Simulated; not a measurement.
# Zn_i (6-fold void) (+1) in a 72-atom cell of ZnO (P6_3mc), part 2 of 2

Aim: the structure, spin and electronic states of Zn_i (6-fold void) in ZnO (P6_3mc) with charge +1. The model is a cell of 72 host atoms with 1 Zn put in.

Plane-wave PAW DFT, r2SCAN; relaxation and single points of a defect supercell at fixed charge in a uniform background.

So far: The starting structure; Relaxing the atoms, r2SCAN.

### Step 3. Levels and charges at this geometry

Level of this step: plane-wave PAW DFT, r2SCAN; single point of a charged defect supercell on the structure relaxed with r2SCAN; PAW set soft_1.

The relaxed structure is kept and the sampling changed to a 2×2×2 shifted mesh. This run also reports how far each state near the gap is spread, and the spin density at the nuclei.

The sampling is now a 2×2×2 shifted mesh.

qp1_M1.point/input.yaml reads:

```yaml
crystal:
  checkpoint: "../qp1_M1.relax.run"
  host: checkpoint
total_charge: 1
basis:
  ecutwfc: 500
  xc_grid: 2
hamiltonian:
  xc: r2scan
  pseudopotentials: { kind: paw, paw: { folder: soft_1 } }
kpoints:
  mp_grid: { grid: [2, 2, 2], shift: [0.5, 0.5, 0.5] }
magnetization:
  spin_polarized: true
  initial_magnetization: 1
  spin_locking: { lock_magnetization: hard }
scf:
  occupations: { method: fermi_dirac, width: 0.01 }
  max_iter: 60
output:
  forces: true
  eigenvalues: true
  charged_corrections:
    epsilon: [5.3, 5.3, 5.34]
    static_epsilon: [10.07, 10.07, 10.93]
    defect_position: [0.666667, 0.666667, 0.095078]
  eigenstates: { localisation: true }
  populations: true
  efg: {}
checkpoint:
  read: "../qp1_M1.relax.run"
  write: "../qp1_M1.point.run"
  compress: false
  write_wavefunctions: false
  write_every: 100000
```

Launch:

```
> dft run input.yaml --threads 4 --pin off --max-ram 15073MiB --backend cpu --events-out ev --progress --plain --runs-dir out
```

Numbers of over 12 decimals in the logs are rounded to 6 here.

The program printed:

```text
[...]
crystal.checkpoint: the structure is that of <dir>, a `relax` run, at its step 6: its result, under r2scan at a charge of 1 e; 73 atoms read, 0 with a starting moment; crystal.structure_sha256 for this input is
[...]
Crystal: 73 atoms, lattice volume = 850.248 Å³
Basis set: ecut = 500 eV, 21561 PW (Γ), exchange–correlation on 144×144×160 points (8 copies of the dense FFT grid, shifted against one another)
Bands: 403, of which v1, the nominal top of the filled ones, is band 330 counted from 1 (329 counted from 0)
Symmetry: 1 space group operations
[...]
k-points: 4 of 8 (time reversal used)
[...]
Stability of the state it starts from, as read at its close in the collinear treatment: not read, because the mixer in use, unlike msr1, does not test its closes by its own steps (another_mixer); its run was given moments
Starting moments: Σ|m| = 1 μB on 73 of 73 sites; this step starts from the density that it was given
[...]
SCF iter  10: F=-143549.063168 eV  HF=-143549.063168 eV  |F-HF|=3.23e-9  |Δ(HF+E_count)|=   5.54e-8  Δρ=1.36e-6 (↑1.35e-6 ↓1.36e-6)  dr2=3.81e-8  dr2_τ=3.14e-10  dr2_m=4.82e-10  M=1.000 μB ∫|m|=1.027 μB  ethr=1.52e-11  ⟨swp⟩=4.0  Hψ=9708  notcnv=0
SCF 1 converged in 10 iterations: F = -143549.063168 eV  dr2 = 3.81e-8
[...]
this state was not tested for a lower state beside it, because the mixer in use, unlike msr1, does not test its closes by its own steps (another_mixer; see scf.mixing.algorithm and scf.lower_state_search)
SCF converged after 10 iterations
Magnetization: 1.0000 μB (330.0000 up, 329.0000 down)
Absolute magnetization: 1.0456 μB (∫|ρ↑−ρ↓|, with the PAW one-centre terms)
[...]
Per-site moments (μB) at R_I (Å): [(0.00157852, 0.809781), (0.0013227, 0.805430), (0.00890358, 0.810306), [... 70 left out ...]
Free energy (F): -143549.063168 eV
[...]
Internal energy: -143549.063168 eV  (E = F + TS)
E sigma→0 (E₀):  -143549.063168 eV
Fermi energy:    9.291501 (↑ 9.929522, ↓ 8.083738) eV
[...]
--- Forces (eV/Å), atoms counted from 1 ---
  atom   1  Zn    -0.02064859     0.00552341     0.01264832
  atom   2  Zn     0.01624399    -0.00910783     0.01765677
  [... 31 atoms left out ...]
  atom  34  Zn    -0.01590040    -0.02180418    -0.00719136
  [... 1 atom left out ...]
  atom  36  O      0.05489806     0.02247287    -0.04408708
  [... 2 atoms left out ...]
  atom  39  O      0.00045104     0.06557374     0.04016412
  [... 7 atoms left out ...]
  atom  47  O      0.03402364    -0.02429788     0.03733658
  [... 10 atoms left out ...]
  atom  58  Zn     0.02080304    -0.01096904    -0.00997852
  [... 1 atom left out ...]
  atom  60  O     -0.04375914     0.01767294    -0.04798156
  [... 5 atoms left out ...]
  atom  66  Zn     0.01401987     0.01624518     0.00224880
  [... 1 atom left out ...]
  atom  68  O      0.00052743    -0.06628963    -0.04466871
  [... 2 atoms left out ...]
  atom  71  O     -0.03787873    -0.02683826     0.01394506
  [... 1 atom left out ...]
  atom  73  Zn     0.00368833     0.00852273     0.00549627
  max |Σ_I F_I| component: 4.65e-3 eV/Å
--- PAW observables at the nuclei: V_zz in 10²¹ V/m², potentials from the cell's mean, atoms counted from 1 ---
  [... 66 lines on atoms farther from the defect left out ...]
  atom  34  Zn V_zz =    -8.019966   η = 0.8820   by run symmetry: allowed
            electrostatic potential = -3945.412269 V   contact ρ = 169870.415529 e/Å³   contact ρ_s (e/Å³): all electrons +1.060280, valence +1.063758
  [... 2 lines on atoms farther from the defect left out ...]
  atom  36  O  V_zz =    +3.200556   η = 0.1061   by run symmetry: allowed
[...]
atom  39  O  V_zz =    -2.075088   η = 0.3047   by run symmetry: allowed
[...]
atom  47  O  V_zz =    -2.139372   η = 0.1918   by run symmetry: allowed
[...]
atom  58  Zn V_zz =    -8.001328   η = 0.8774   by run symmetry: allowed
[...]
atom  60  O  V_zz =    +3.253522   η = 0.1239   by run symmetry: allowed
[...]
atom  66  Zn V_zz =    -8.190113   η = 0.8678   by run symmetry: allowed
[...]
atom  68  O  V_zz =    +3.181847   η = 0.1024   by run symmetry: allowed
[...]
atom  71  O  V_zz =    -2.159263   η = 0.2322   by run symmetry: allowed
[...]
atom  73  Zn V_zz =    +4.574594   η = 0.0211   by run symmetry: allowed
[...]
F Makov-Payne    = n/a  (the rows are of the electrons' constant alone; dft place-levels tells what screens the charge)
[...]
--- Band table (eV; the first three rows and the last of 8) ---
[...]
[... further k-points left out ...]
--- Löwdin populations: 73 sites ---
  site symbol       q [e]    m [muB]
     0     Zn     10.5236     0.0107
     1     Zn     10.5196     0.0112
  [... 31 atoms left out ...]
    33     Zn     10.5665     0.0240
  [... 1 atom left out ...]
    35      O      7.3039     0.0170
  [... 2 atoms left out ...]
    38      O      7.3003     0.0179
  [... 7 atoms left out ...]
    46      O      7.2996     0.0170
  [... 10 atoms left out ...]
    57     Zn     10.5680     0.0252
  [... 1 atom left out ...]
    59      O      7.3037     0.0161
  [... 5 atoms left out ...]
    65     Zn     10.5668     0.0237
  [... 1 atom left out ...]
    67      O      7.3045     0.0169
  [... 2 atoms left out ...]
    70      O      7.2999     0.0179
  [... 1 atom left out ...]
    72     Zn     10.6364     0.0529
  spilling = 0.009159 (of n_electrons = 659.000000)
```

Elapsed: 6.7 min, on 4 threads of Arm Neoverse V2, shared host; peak memory 8.4 GiB; 26 min of CPU time.

Under r2SCAN at a 2×2×2 shifted mesh the largest force component on this structure is 0.07 eV/Å.

From eigenstates.tsv, first k-point; energies on the run's zero. The participation number counts the atoms that a state is spread over, of 73; bands count from 0.

| spin | band | energy (eV) | occupation | participation | largest share on | share |
| --- | --- | --- | --- | --- | --- | --- |
| down | 323 | 6.696 | 1.00 | 52.1 | O19 | 0.04 |
| down | 324 | 6.764 | 1.00 | 51.2 | O16 | 0.05 |
| down | 325 | 6.777 | 1.00 | 53.1 | O27 | 0.04 |
| down | 326 | 6.788 | 1.00 | 48.9 | O48 | 0.05 |
| down | 327 | 6.915 | 1.00 | 51.5 | O7 | 0.04 |
| down | 328 | 7.006 | 1.00 | 47.0 | O8 | 0.04 |
| down | 329 | 9.606 | 0.00 | 62.8 | Zn73 | 0.04 |
| down | 330 | 10.392 | 0.00 | 51.6 | Zn73 | 0.06 |
| down | 331 | 10.620 | 0.00 | 60.2 | Zn57 | 0.03 |
| down | 332 | 10.826 | 0.00 | 65.1 | Zn33 | 0.02 |
| down | 333 | 11.402 | 0.00 | 56.9 | O8 | 0.03 |
| up | 324 | 6.747 | 1.00 | 51.4 | O16 | 0.04 |
| up | 325 | 6.760 | 1.00 | 52.9 | O27 | 0.04 |
| up | 326 | 6.771 | 1.00 | 48.6 | O48 | 0.05 |
| up | 327 | 6.898 | 1.00 | 51.4 | O3 | 0.04 |
| up | 328 | 6.990 | 1.00 | 46.8 | O8 | 0.05 |
| up | 329 | 9.546 | 1.00 | 60.1 | Zn73 | 0.05 |
| up | 330 | 10.331 | 0.00 | 51.1 | Zn73 | 0.06 |
| up | 331 | 10.581 | 0.00 | 60.1 | Zn57 | 0.03 |
| up | 332 | 10.784 | 0.00 | 64.4 | Zn33 | 0.02 |
| up | 333 | 11.358 | 0.00 | 56.9 | O8 | 0.03 |
| up | 334 | 11.515 | 0.00 | 59.4 | O48 | 0.03 |

Löwdin populations of the atoms near the centre, and their excess over far atoms of the same element, which can also hold differences between inequivalent host sites (the log counts sites from 0):

| atom | distance from the centre (Å) | electrons | excess |
| --- | --- | --- | --- |
| Zn73 | 0.09 | 10.636 | 0.114 |
| O36 | 2.03 | 7.304 | -0.009 |
| O60 | 2.04 | 7.304 | -0.009 |
| O68 | 2.05 | 7.304 | -0.008 |
| Zn34 | 2.37 | 10.567 | 0.044 |
| Zn58 | 2.38 | 10.568 | 0.045 |
| Zn66 | 2.39 | 10.567 | 0.044 |
| O71 | 2.40 | 7.300 | -0.013 |

The atoms' spheres hold 0.47 of the 1 μB, none over 0.02 μB.

Contact couplings A = (2/3) μ0 ge μB gN μN ρs / (2S h), for each element's most abundant magnetic isotope:

| atom | isotope | distance from the centre (Å) | contact spin density (e/Å³) | A (MHz) |
| --- | --- | --- | --- | --- |
| Zn73 | 67Zn | 0.09 | 3.95 | 164.0 |
| O60 | 17O | 2.04 | 0.820 | -73.7 |
| O36 | 17O | 2.03 | 0.786 | -70.6 |
| O47 | 17O | 2.41 | 0.775 | -69.6 |
| O68 | 17O | 2.05 | 0.773 | -69.4 |
| O71 | 17O | 2.40 | 0.757 | -68.0 |
| O39 | 17O | 2.41 | 0.752 | -67.6 |
| Zn58 | 67Zn | 2.38 | 1.11 | 46.2 |
| Zn34 | 67Zn | 2.37 | 1.06 | 44.0 |
| Zn66 | 67Zn | 2.39 | 1.05 | 43.7 |

From the caveats of place-levels on the r2SCAN run of this state at a 2×2×2 shifted mesh, each cut to its opening words:

- charge +1 (1 μB): how wide its charge is, is not read beside other atoms or cores, and a band state would take no correction
- charge +1 (1 μB): a band-filling correction moves a carrier to the host's band edge, which changes its energy by -0.350 eV
- charge +1 (1 μB): its displacements don't fall off away from the defect: farther atoms stand 0.044 Å off the host's places
- charge +1 (1 μB): its moments are held at its close (magnetization.spin_locking), by a field of 0.255 eV a Bohr magneton, and its energy and levels are of the state that this [...]
- charge +1 (1 μB): flagged: stability check not made

### Step 4. Summary of results

```
charge                                                                 : +1
total moment                                                           : 1.00 μB, locked in the input
energy gained in the first finished relaxation of this state as set up : 3.33 eV, from the start as set up
largest displacement from the places given at the start                : 0.28 Å
neighbours of Zn73                                                     : O 2.00, O 2.00, O 2.00, Zn 2.42, Zn 2.42, Zn 2.42, O 2.45, O 2.47, O 2.48 Å
states at the filling edge                                             : highest filled above lowest empty
```

**Reading.** At charge +1 the cell relaxes by 3.33 eV from its start (a figure that depends in part on that start) in its first finished relaxation; after the last one (r2SCAN) atoms stand up to 0.28 Å from the places given at the start. place-levels (r2SCAN) holds charge +1 at 1 μB, and puts (+2/+1) at 1.28 eV (with band filling) and (+1/0) at 1.44 eV (with band filling) above the valence top, with a gap of 1.23 eV. The energy fell by 3.333 eV from the randomly displaced start; against the sites as typed, Zn66 ends farthest off, by 0.28 Å, once the mean shift is taken out. Against a neutral run at the same places, place-levels reads the difference in charge as wide (2.85 Å where it is widest against the cell, wide from 1.46 Å); the carrier so read can be that of either run. Under r2SCAN at a 2×2×2 shifted mesh, the highest filled level lies above the lowest empty one, over k-points or spin channels, under a smearing of 0.01 eV. Under r2SCAN at a 2×2×2 shifted mesh, the place-levels run that reads this state adds a band-filling term of -0.35 eV, which it does where it finds carriers beyond a band edge of the host. Under r2SCAN the spin or a carrier reads as spread out; as far as it is, those hyperfine couplings shrink as the cell grows and aren't those of a centre alone. What this leaves open: r2SCAN makes the gap too small and tends to spread out bound carriers.

[Logs are printed without paths, hosts, clocks, repeated set-up lines and the standing remarks that a program may print on its own settings, such as how far it seeks lower states.]

[Hosts, paths, dates, database ids (printed as entryN), source tags and the programs' standing remarks are cut or masked in the printed files.]

[A defect's name tells the site on which it was built; relaxed atoms can leave that site.]

[For some hosts the program warned that the k-mesh of the response run may be too coarse for force constants and the static dielectric constant; such warnings are not shown here.]
